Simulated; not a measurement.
**Structural relaxation of a frame of liquid Al2O3 from 3000 K (130 atoms)**

Wanted: the relaxed structure of a frame of liquid Al2O3 from 3000 K (130 atoms) and its electronic structure.

Method: Kohn-Sham DFT, PBE, PAW (set soft_2), plane waves.

### Step 1. Set-up

The cell holds 130 atoms: 52 Al and 78 O. Its edges and angles: a = 11.656 Å, b = 11.656 Å, c = 11.656 Å, α = 90.0°, β = 90.0°, γ = 90.0°. 130 atoms (52 Al, 78 O) placed at random at 2.78 g/cm³, melted at 4500 K for 20 ps at fixed volume with the Morse and Coulomb pair potential with partial charges (Pedone, Malavasi, Menziani, Cormack and Segre, J. Phys. Chem. B 110, 11780 (2006)). Snapshot at the end of a hold of 20 ps at 3000 K and fixed volume. The starting density is a measured one.

Before any run, some limits are plain. The starting topology of bonds comes from the classical model. Sampling is at Γ alone, for a cell whose shortest periodic width is 12 Å.

### Step 2. Single point at the start

The forces at the start show how far the geometry lies from a minimum of this functional.

Input file input.yaml:

```yaml
crystal:
  lattice:
    - [11.6556, 0.0, 0.0]
    - [0.0, 11.6556, 0.0]
    - [0.0, 0.0, 11.6556]
  atoms:
    - { symbol: Al, position: [0.5172, 0.17055, 0.89814] }
    - { symbol: Al, position: [0.90244, 0.51376, 0.80109] }
    - { symbol: Al, position: [0.40613, 0.06591, 0.13824] }
    - { symbol: Al, position: [0.01136, 0.7441, 0.72816] }
    - { symbol: Al, position: [0.44689, 0.12608, 0.63527] }
    - { symbol: Al, position: [0.03847, 0.50903, 0.56107] }
    - { symbol: Al, position: [0.65652, 0.92915, 0.92626] }
    - { symbol: Al, position: [0.44422, 0.0546, 0.38298] }
    - { symbol: Al, position: [0.25298, 0.71959, 0.09019] }
    - { symbol: Al, position: [0.57971, 0.64892, 0.79782] }
    - { symbol: Al, position: [0.3239, 0.49354, 0.2014] }
    - { symbol: Al, position: [0.69722, 0.33331, 0.75068] }
    - { symbol: Al, position: [0.7123, 0.15265, 0.05964] }
    - { symbol: Al, position: [0.1164, 0.41702, 0.92621] }
    - { symbol: Al, position: [0.67989, 0.36868, 0.0398] }
    - { symbol: Al, position: [0.06087, 0.72399, 0.49559] }
    - { symbol: Al, position: [0.8617, 0.28695, 0.48558] }
    - { symbol: Al, position: [0.31196, 0.37119, 0.40457] }
    - { symbol: Al, position: [0.18, 0.11542, 0.41304] }
    - { symbol: Al, position: [0.1785, 0.25084, 0.08871] }
    - { symbol: Al, position: [0.72008, 0.59072, 0.61308] }
    - { symbol: Al, position: [0.1027, 0.49554, 0.17615] }
    - { symbol: Al, position: [0.90467, 0.54687, 0.05711] }
    - { symbol: Al, position: [0.23837, 0.31576, 0.60623] }
    - { symbol: Al, position: [0.27804, 0.70358, 0.63399] }
    - { symbol: Al, position: [0.27825, 0.95836, 0.55168] }
    - { symbol: Al, position: [0.97237, 0.17755, 0.31062] }
    - { symbol: Al, position: [0.82078, 0.75171, 0.95315] }
    - { symbol: Al, position: [0.08216, 0.04201, 0.7037] }
    - { symbol: Al, position: [0.48559, 0.82373, 0.23579] }
    - { symbol: Al, position: [0.5552, 0.65657, 0.42479] }
    - { symbol: Al, position: [0.92609, 0.99214, 0.00144] }
    [... 92 atom lines left out ...]
    - { symbol: O, position: [0.98172, 0.06261, 0.87384] }
    - { symbol: O, position: [0.98496, 0.40841, 0.82233] }
    - { symbol: O, position: [0.361, 0.75447, 0.31631] }
    - { symbol: O, position: [0.20276, 0.95832, 0.78068] }
    - { symbol: O, position: [0.39192, 0.99945, 0.64195] }
    - { symbol: O, position: [0.01638, 0.6879, 0.11279] }
kpoints:
  mp_grid: { grid: [1, 1, 1] }
hamiltonian:
  xc: pbe
scf:
  occupations: { method: fermi_dirac, width: 0.05 }
output:
  forces: true
  stress: true
  populations: true
  dos:
    method: { smearing: { sigma: 0.15 } }
    de: 0.1
    projected: { site_lists: { Al: [Al], O: [O] } }
  eigenvalues: true
```

The run is started by

```sh
$ dft run input.yaml --threads 4 --pin off --max-ram 8192MiB --backend cpu --events-out ev --progress --plain --runs-dir out
```

Numbers of over 12 decimals in the logs are rounded to 6 here.

Log:

```text
Engine: dft, x86_64-unknown-linux-gnu
Pseudopotentials: kind: paw
Pseudopotential: Al, paw, valence charge 3, recommended cutoff 420 eV (normal), Al.paw
Pseudopotential: O, paw, valence charge 6, recommended cutoff 420 eV (normal), O.paw
[... 5 lines on functional and potentials left out ...]
Crystal: 130 atoms, lattice volume = 1583.448 Å³
Basis set: ecut = 420 eV, 31103 PW (Γ), exchange–correlation on 160×160×160 points (8 copies of the dense FFT grid, shifted against one another)
Bands: 442, of which v1, the nominal top of the filled ones, is band 312 counted from 1 (311 counted from 0)
Symmetry: 1 space group operations
Space group: P1 (ITA 1), of the structure as read, at distance tolerance 1.2e-4 Å
k-points: 1
[... 5 lines on functional and potentials left out ...]
Initial density: superposition of atomic densities (neutral atoms: chi_scale 0, normalization atom), corrected by the library's trained network
Initial wavefunctions: pseudopotential atomic-orbital guess
Functional: x = pbe(κ = 0.804, μ = 0.219515), c = pbe(β = 0.066725)
SCF iter   1: F=—  HF=-72314.108371 eV  |F-HF|=—  |Δ(HF+E_count)|=         —  Δρ=4.99e-3  dr2=9.30e-1  ethr=1.77e-3  ⟨swp⟩=6.0  Hψ=1992  notcnv=0  defer=55
preconditioner: auto → Resta (q_TF=auto, 2.336 Å⁻¹)  ε∞=3.6  [insulator: Δε(μ)=0.640 eV  Ē_g=14.382 eV  σ=0.050 eV  W_gap=1.00  n_scr=340 (ndim 8)  ℏωp=23.3 eV  f_vac=0.064  D(μ)=0.13/eV (n_scr^D=0)  ε∞_Penn≈3.6]
SCF iter   2: F=—  HF=-72313.975301 eV  |F-HF|=—  |Δ(HF+E_count)|=   1.33e-1  Δρ=5.70e-3  dr2=6.75e-1  ethr=1.49e-4  ⟨swp⟩=2.0  Hψ=755  notcnv=0  defer=123
preconditioner: auto → LDOS  [insulator: Δε(μ)=0.208 eV  Ē_g=14.356 eV  σ=0.050 eV  W_gap=0.78  n_scr=340 (ndim 8)  ℏωp=23.3 eV  f_vac=0.065  D(μ)=7.90/eV (n_scr^D=26)  ε∞_Penn≈3.6  β→1.0]
SCF iter   3: F=—  HF=-72313.920025 eV  |F-HF|=—  |Δ(HF+E_count)|=   5.53e-2  Δρ=1.77e-3  dr2=8.28e-2  ethr=1.08e-4  ⟨swp⟩=2.0  Hψ=567  notcnv=0  defer=123
SCF iter   4: F=—  HF=-72313.924173 eV  |F-HF|=—  |Δ(HF+E_count)|=   4.15e-3  Δρ=1.91e-3  dr2=5.82e-2  ethr=1.33e-5  ⟨swp⟩=2.0  Hψ=762  notcnv=0  defer=123
SCF iter   5: F=—  HF=-72313.913142 eV  |F-HF|=—  |Δ(HF+E_count)|=   1.10e-2  Δρ=8.46e-4  dr2=1.25e-2  ethr=9.32e-6  ⟨swp⟩=2.0  Hψ=581  notcnv=0  defer=123
SCF iter   6: F=—  HF=-72313.912905 eV  |F-HF|=—  |Δ(HF+E_count)|=   2.37e-4  Δρ=4.27e-4  dr2=3.05e-3  ethr=2.01e-6  ⟨swp⟩=2.0  Hψ=565  notcnv=0  defer=123
SCF iter   7: F=—  HF=-72313.912902 eV  |F-HF|=—  |Δ(HF+E_count)|=   2.67e-6  Δρ=2.53e-4  dr2=1.16e-3  ethr=4.89e-7  ⟨swp⟩=2.0  Hψ=565  notcnv=0  defer=123
SCF iter   8: F=—  HF=-72313.912840 eV  |F-HF|=—  |Δ(HF+E_count)|=   6.23e-5  Δρ=1.67e-4  dr2=4.52e-4  ethr=1.85e-7  ⟨swp⟩=2.0  Hψ=565  notcnv=0  defer=123
SCF iter   9: F=—  HF=-72313.912779 eV  |F-HF|=—  |Δ(HF+E_count)|=   6.12e-5  Δρ=1.00e-4  dr2=1.71e-4  ethr=7.24e-8  ⟨swp⟩=2.0  Hψ=565  notcnv=0  defer=123
SCF iter  10: F=—  HF=-72313.912785 eV  |F-HF|=—  |Δ(HF+E_count)|=   5.73e-6  Δρ=4.87e-5  dr2=3.84e-5  ethr=2.74e-8  ⟨swp⟩=2.0  Hψ=562  notcnv=0  defer=123
SCF iter  11: F=—  HF=-72313.912707 eV  |F-HF|=—  |Δ(HF+E_count)|=   7.76e-5  Δρ=2.66e-5  dr2=1.01e-5  ethr=6.15e-9  ⟨swp⟩=2.0  Hψ=631  notcnv=0  defer=123
SCF iter  12: F=—  HF=-72313.912708 eV  |F-HF|=—  |Δ(HF+E_count)|=   1.07e-6  Δρ=1.16e-5  dr2=1.72e-6  ethr=1.62e-9  ⟨swp⟩=2.0  Hψ=685  notcnv=0  defer=123
SCF iter  13: F=—  HF=-72313.912709 eV  |F-HF|=—  |Δ(HF+E_count)|=   7.03e-7  Δρ=6.68e-6  dr2=6.47e-7  ethr=2.76e-10  ⟨swp⟩=2.0  Hψ=566  notcnv=0  defer=123
SCF iter  14: F=-72313.912709 eV  HF=-72313.912709 eV  |F-HF|=1.85e-9  |Δ(HF+E_count)|=   6.64e-9  Δρ=1.99e-6  dr2=5.25e-8  ethr=1.60e-11  ⟨swp⟩=14.0  Hψ=2578  notcnv=0
SCF 1 converged in 14 iterations: F = -72313.912709 eV  dr2 = 5.25e-8
  greatest PAW one-centre occupation: 0.879 electrons in one spin orbital (limit 2), on the O atom at site 96 (counted from 0), in its partial waves of l = 0
SCF converged after 14 iterations
Free energy (F): -72313.912709 eV
Harris-Foulkes:  -72313.912709 eV  (|F-HF|=1.85e-9)
Internal energy: -72313.875510 eV  (E = F + TS)
E sigma→0 (E₀):  -72313.894109 eV
Entropy (-TS):   -0.037199 eV (-0.286 meV/atom)
Fermi energy:    5.691258 eV
--- Per-component energies (eV) ---
  E_band       = -1511.270380
  E_kinetic    = 15189.754909
  E_local      = -38165.018181  (includes V_loc(G=0)·N_el)
  E_nonlocal   = 4275.345619
  E_hartree    = 14583.725827
  E_xc         = -7892.661057
  E_vxc        = -8940.093144  (∫ρ·V_xc dr)
  E_paw        = -36690.663966  (= ΣΔE_a)
  E_vpaw       = -3038.902866  (= ΣTr[D̂ρ^β])
  E_aug_tail   = 0.195563  (compensation charges beyond the density's cutoff)
  E_ewald      = -23614.554222
  E_smearing   = -0.037199  (= −TS)
  E_closure    = 0.000000  (closes the sum)
  Σ components = -72313.912709   (vs F -72313.912709, Δ=0.00e0)
--- Forces (eV/Å), atoms counted from 1 ---
  atom   1  Al     1.88148395     2.96602450    -2.91248878
  atom   2  Al    -2.98823845     3.46121527    -2.99060160
  atom   3  Al    -1.14903461     3.05576497    -3.46301855
  atom   4  Al    -1.59202576     1.82882102     1.52775547
  atom   5  Al    -1.41946440     5.28514138     4.21270942
  atom   6  Al     0.81066051    -0.34005495     0.41060948
  atom   7  Al     1.85408131     0.13149380    10.69984860
  atom   8  Al     5.93492325     1.54290712    -0.07655042
  atom   9  Al     3.68517144    -7.47387839    -0.66839021
  atom  10  Al     7.72712135     5.17493443    -0.80099798
  atom  11  Al    -0.05519256    -2.70466658    -0.73686926
  atom  12  Al     3.20938133     2.42740794    -7.08779114
  atom  13  Al     2.69336495    -0.56494667     1.77339659
  atom  14  Al    -5.88615463    -2.76828053    -2.49200403
[...]
atom 129  O      0.81554233    -2.45284370     1.16157296
  atom 130  O     -4.69627226    -5.11380733    -5.26794227
  max |Σ_I F_I| component: 3.41e-4 eV/Å
--- Stress (GPa, compression-positive) ---
       10.212046       1.927664      -4.511152
        1.927671       5.372459       1.183295
       -4.511160       1.183290       7.367271
  P = ⅓ Tr σ = 7.6506 GPa (76.506 kbar)
--- Band table (eV) ---
  k-point 0: bands = ["-16.1951", "-15.9809", "-15.7340", "-15.6207", [... 426 levels ...], "14.5298", "14.5568", "14.5993", "14.6132", "14.7052", "14.7064", "14.7647", "14.7889", "14.8500", "14.8943", "14.9219", "14.9511"]
--- Löwdin populations: 130 sites ---
  site symbol       q [e]
     0     Al      1.7104
     1     Al      1.6625
     2     Al      1.6956
[...]
129      O      6.8519
  spilling = 0.008927 (of n_electrons = 624.000000)
```

Elapsed: 22 s, on 4 threads of Intel Xeon Platinum 8488C (Sapphire Rapids), shared host; peak memory 2.2 GiB; 78 s of CPU time.

In the SCF lines HF is the Harris–Foulkes energy and dr2 the Hartree energy of the density residual, in eV; the loop may stop once dr2 is under the threshold and the program's other checks hold. Hψ counts applications of the Hamiltonian.

The run gave:

| Quantity | Value |
| --- | --- |
| free energy | -72313.9127 eV |
| free energy per atom | -556.2609 eV/atom |
| SCF cycles | 14 |
| pressure | 7.651 GPa |
| r.m.s. force component | 2.85 eV/Å |
| longest force | 13.52 eV/Å |
| Fermi energy | 5.691 eV |
| gap (highest filled to lowest empty level) | 0.3097 eV |
| levels partly filled by over 2 per cent | 2 |
| spilling of the projection | 0.008927 |

The r.m.s. force component of 2.9 eV/Å and the pressure of 7.7 GPa set the starting point.

Neighbours are counted within 2.38 Å (O-Al).

Length of the force by element and coordination:

```tsv
element	coordination	atoms	mean length of the force (eV/Å)	spread	least	most
Al	all	52	4.70	2.71	0.970	12.2
Al	2	1	4.56	0	4.56	4.56
Al	3	6	6.07	3.49	1.63	12.2
Al	4	35	4.76	2.67	0.970	10.9
Al	5	9	3.56	2.06	1.06	8.15
Al	6	1	4.48	0	4.48	4.48
O	all	78	3.77	2.61	0.679	13.5
O	2	26	4.22	2.71	1.47	10.8
O	3	49	3.61	2.58	0.679	13.5
O	4	3	2.52	0.937	1.31	3.59
```

(Continued in part 2 of 4.)

[Logs are printed without paths, hosts, clocks, repeated set-up lines and the standing remarks that a program may print on its own settings, such as how far it seeks lower states.]

[Hosts, paths, dates, database ids (printed as entryN), source tags and the programs' standing remarks are cut or masked in the printed files.]
